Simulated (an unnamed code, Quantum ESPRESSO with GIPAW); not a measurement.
# How far relaxation moves the shieldings of SO2

Aim: relax the atoms and cell of SO2 and see how far that moves its NMR shieldings.

Program: Quantum ESPRESSO with GIPAW 8.0dev (patched build). Level of theory: DFT, PBE, plane-wave PAW (pslibrary 1.0.0 recipes), relaxation. Results are calculated unless marked as measured.

## Step 1: The structure

It takes space group Aea2 (No. 41, orthorhombic). The conventional cell has a = 6.070 Å, b = 5.940 Å, c = 6.140 Å, α = 90.00°, β = 90.00°, γ = 90.00°. Nearest to S lie 2 O at 1.43 Å. Nearest to O lie 1 S at 1.43 Å. Farther neighbours and most contacts between anions are not listed.

## Step 2: A first single point

A self-consistent run at fixed geometry supplies the density and the potential.

input.yaml reads:

```yaml
crystal:
  lattice:
    - [6.07, 0.0, 0.0]
    - [0.0, 2.97, 3.07]
    - [0.0, -2.97, 3.07]
  atoms:
    - { symbol: S, position: [0.5, 0.5, 0.5] }
    - { symbol: S, position: [0.0, 0.0, 0.0] }
    - { symbol: O, position: [0.64, 0.468, 0.768] }
    - { symbol: O, position: [0.36, 0.768, 0.468] }
    - { symbol: O, position: [0.86, 0.968, 0.268] }
    - { symbol: O, position: [0.14, 0.268, 0.968] }
kpoints:
  mp_grid: { grid: [3, 4, 4] }
scf:
  occupations: { method: fermi_dirac, width: 0.02 }
hamiltonian:
  xc: pbe
output:
  forces: true
  stress: true
  efg: { quadrupole_moments_barn: { S: -0.0694, O: -0.02558 } }
```

The run is started by

```sh
$ dft run input.yaml --threads 2 --pin off --max-ram 4096MiB --backend cpu --events-out ev --progress --plain --runs-dir out
```

Numbers of over 12 decimals in the logs are rounded to 6 here.

Output:

```text
Engine: dft, aarch64-unknown-linux-gnu
Pseudopotentials: kind: paw
Pseudopotential: S, paw, valence charge 6, recommended cutoff 420 eV (normal), S.paw
Pseudopotential: O, paw, valence charge 6, recommended cutoff 420 eV (normal), O.paw
Functional definition: PBE
  parameter kappa = 0.804
  parameter beta = 0.066725
  exchange = pbe_x(kappa = kappa, mu = beta*pi^2/3)
  correlation = pbe_c(beta = beta)
Crystal: 6 atoms, lattice volume = 110.691 Å³
Basis set: ecut = 420 eV, 2167 PW (Γ), exchange–correlation on 90×60×60 points (8 copies of the dense FFT grid, shifted against one another)
Bands: 24, of which v1, the nominal top of the filled ones, is band 18 counted from 1 (17 counted from 0)
Symmetry: 4 space group operations
Space group: Aea2 (ITA 41), of the structure as read, at distance tolerance 4.8e-5 Å
k-points: 14 of 48 (time reversal used)
Non-local potential: S, projectors of the file, l = 0: 2, l = 1: 2, l = 2: 2
Non-local potential: O, projectors of the file, l = 0: 2, l = 1: 2, l = 2: 1
PAW form: soft (Blöchl's): semilocal exchange-correlation on the pseudo side does not see the compensation charge
PAW one-centre angular grid: S, 110 points (default); XC on 64 Gauss nodes
PAW one-centre angular grid: O, 110 points (default); XC on 64 Gauss nodes
Initial density: superposition of atomic densities (neutral atoms: chi_scale 0, normalization atom), corrected by the library's trained network
Initial wavefunctions: pseudopotential atomic-orbital guess
Functional: x = pbe(κ = 0.804, μ = 0.219515), c = pbe(β = 0.066725)
SCF iter   1: F=—  HF=-4070.004067 eV  |F-HF|=—  |Δ(HF+E_count)|=         —  Δρ=5.72e-3  dr2=2.48e-2  ethr=1.77e-3  ⟨swp⟩=7.1  Hψ=1923  notcnv=0
preconditioner: auto → Resta (q_TF=auto, 2.263 Å⁻¹)  ε∞=3.3  [insulator: Δε(μ)=2.764 eV  Ē_g=14.062 eV  σ=0.020 eV  W_gap=1.00  n_scr=20 (ndim 8)  ℏωp=21.2 eV  f_vac=0.146  D(μ)=0.00/eV (n_scr^D=0)  ε∞_Penn≈3.3]
SCF iter   2: F=—  HF=-4069.992953 eV  |F-HF|=—  |Δ(HF+E_count)|=   1.11e-2  Δρ=3.00e-3  dr2=4.85e-3  ethr=6.88e-5  ⟨swp⟩=2.0  Hψ=645  notcnv=0  defer=22
SCF iter   3: F=—  HF=-4069.994095 eV  |F-HF|=—  |Δ(HF+E_count)|=   1.14e-3  Δρ=1.29e-3  dr2=1.03e-3  ethr=1.35e-5  ⟨swp⟩=2.1  Hψ=538  notcnv=0  defer=8
automatic band count: iteration 3 solves 23 bands in place of 24: the levels show a gap, and the empty bands left out lie too high to hold charge; the band table lists the bands solved (type scf.n_extra_bands for more)
SCF iter   4: F=—  HF=-4069.994982 eV  |F-HF|=—  |Δ(HF+E_count)|=   8.86e-4  Δρ=2.59e-4  dr2=4.56e-5  ethr=2.87e-6  ⟨swp⟩=2.0  Hψ=569  notcnv=0  defer=8
SCF iter   5: F=—  HF=-4069.995000 eV  |F-HF|=—  |Δ(HF+E_count)|=   1.79e-5  Δρ=9.36e-5  dr2=7.60e-6  ethr=1.27e-7  ⟨swp⟩=2.0  Hψ=517  notcnv=0  defer=8
SCF iter   6: F=—  HF=-4069.995000 eV  |F-HF|=—  |Δ(HF+E_count)|=   1.54e-7  Δρ=2.43e-5  dr2=5.02e-7  ethr=2.11e-8  ⟨swp⟩=2.2  Hψ=512  notcnv=0  defer=8
SCF iter   7: F=-4069.995000 eV  HF=-4069.995000 eV  |F-HF|=1.01e-8  |Δ(HF+E_count)|=   1.56e-7  Δρ=2.88e-6  dr2=8.20e-9  ethr=2.78e-10  ⟨swp⟩=5.0  Hψ=1298  notcnv=0
SCF 1 converged in 7 iterations: F = -4069.995000 eV  dr2 = 8.20e-9
[...]
SCF converged after 7 iterations
Free energy (F): -4069.995000 eV
Harris-Foulkes:  -4069.995000 eV  (|F-HF|=1.01e-8)
Internal energy: -4069.995000 eV  (E = F + TS)
E sigma→0 (E₀):  -4069.995000 eV
Fermi energy:    1.476837 eV
--- Per-component energies (eV) ---
  E_band       = -268.765634
  E_kinetic    = 919.502652
  E_local      = -2477.767533  (includes V_loc(G=0)·N_el)
  E_nonlocal   = 250.999123
  E_hartree    = 869.580736
  E_xc         = -485.360775
  E_vxc        = -545.869213  (∫ρ·V_xc dr)
  E_paw        = -1834.173906  (= ΣΔE_a)
  E_vpaw       = -154.801730  (= ΣTr[D̂ρ^β])
  E_aug_tail   = 0.009674  (compensation charges beyond the density's cutoff)
  E_ewald      = -1312.784970
  E_smearing   = -0.000000  (= −TS)
  E_closure    = -0.000000  (closes the sum)
  Σ components = -4069.995000   (vs F -4069.995000, Δ=0.00e0)
--- Forces (eV/Å), atoms counted from 1 ---
  atom   1  S      0.00000000    -0.00000000    -2.05083299
  atom   2  S      0.00000000    -0.00000000    -2.05083299
  atom   3  O      0.91834189    -0.97045836     1.02541872
  atom   4  O     -0.91834189     0.97045836     1.02541872
  atom   5  O     -0.91834189    -0.97045836     1.02541872
  atom   6  O      0.91834189     0.97045836     1.02541872
  max |Σ_I F_I| component: 8.91e-6 eV/Å
--- Stress (GPa, compression-positive) ---
        5.768034      -0.000000       0.000000
       -0.000000       6.183235       0.000000
        0.000000       0.000000       5.630309
  P = ⅓ Tr σ = 5.8605 GPa (58.605 kbar)
--- PAW observables at the nuclei: V_zz in 10²¹ V/m², potentials from the cell's mean, atoms counted from 1 ---
  atom   1  S  V_zz =   -15.764778   η = 0.7650   by run symmetry: allowed   C_q = +26.4546 MHz
            electrostatic potential = -1623.535352 V   contact ρ = none
  atom   2  S  V_zz =   -15.764778   η = 0.7650   by run symmetry: allowed   C_q = +26.4546 MHz
            electrostatic potential = -1623.535352 V   contact ρ = none
  atom   3  O  V_zz =   -10.288437   η = 0.1832   by run symmetry: allowed   C_q = +6.3636 MHz
            electrostatic potential = -615.598085 V   contact ρ = none
  atom   4  O  V_zz =   -10.288437   η = 0.1832   by run symmetry: allowed   C_q = +6.3636 MHz
            electrostatic potential = -615.598085 V   contact ρ = none
  atom   5  O  V_zz =   -10.288437   η = 0.1832   by run symmetry: allowed   C_q = +6.3636 MHz
            electrostatic potential = -615.598085 V   contact ρ = none
  atom   6  O  V_zz =   -10.288437   η = 0.1832   by run symmetry: allowed   C_q = +6.3636 MHz
            electrostatic potential = -615.598085 V   contact ρ = none
```

Elapsed: 2.3 s, on 2 threads of Arm Neoverse V2, shared host; peak memory 0.31 GiB.

| Property | Result |
| --- | --- |
| free energy | -4069.9950 eV |
| Fermi energy | 1.477 eV |
| gap by band count | 2.778 eV |
| electrons | 36 |
| symmetry operations | 4 |
| pressure | 5.861 GPa |

The largest force, 2.05 eV/Å, shows that the atoms would still move at this level, mesh and basis. At 5.9 GPa the cell is away from the equilibrium volume of this level: left free, it would expand.

[end of part 1 of 2]

[Banner, clock, file and message-heading lines were taken out of the pw.x and gipaw.x logs.]

[Logs are printed without paths, hosts, clocks, repeated set-up lines and the standing remarks that a program may print on its own settings, such as how far it seeks lower states.]

[Hosts, paths, dates, database ids (printed as entryN), source tags and the programs' standing remarks are cut or masked in the printed files.]
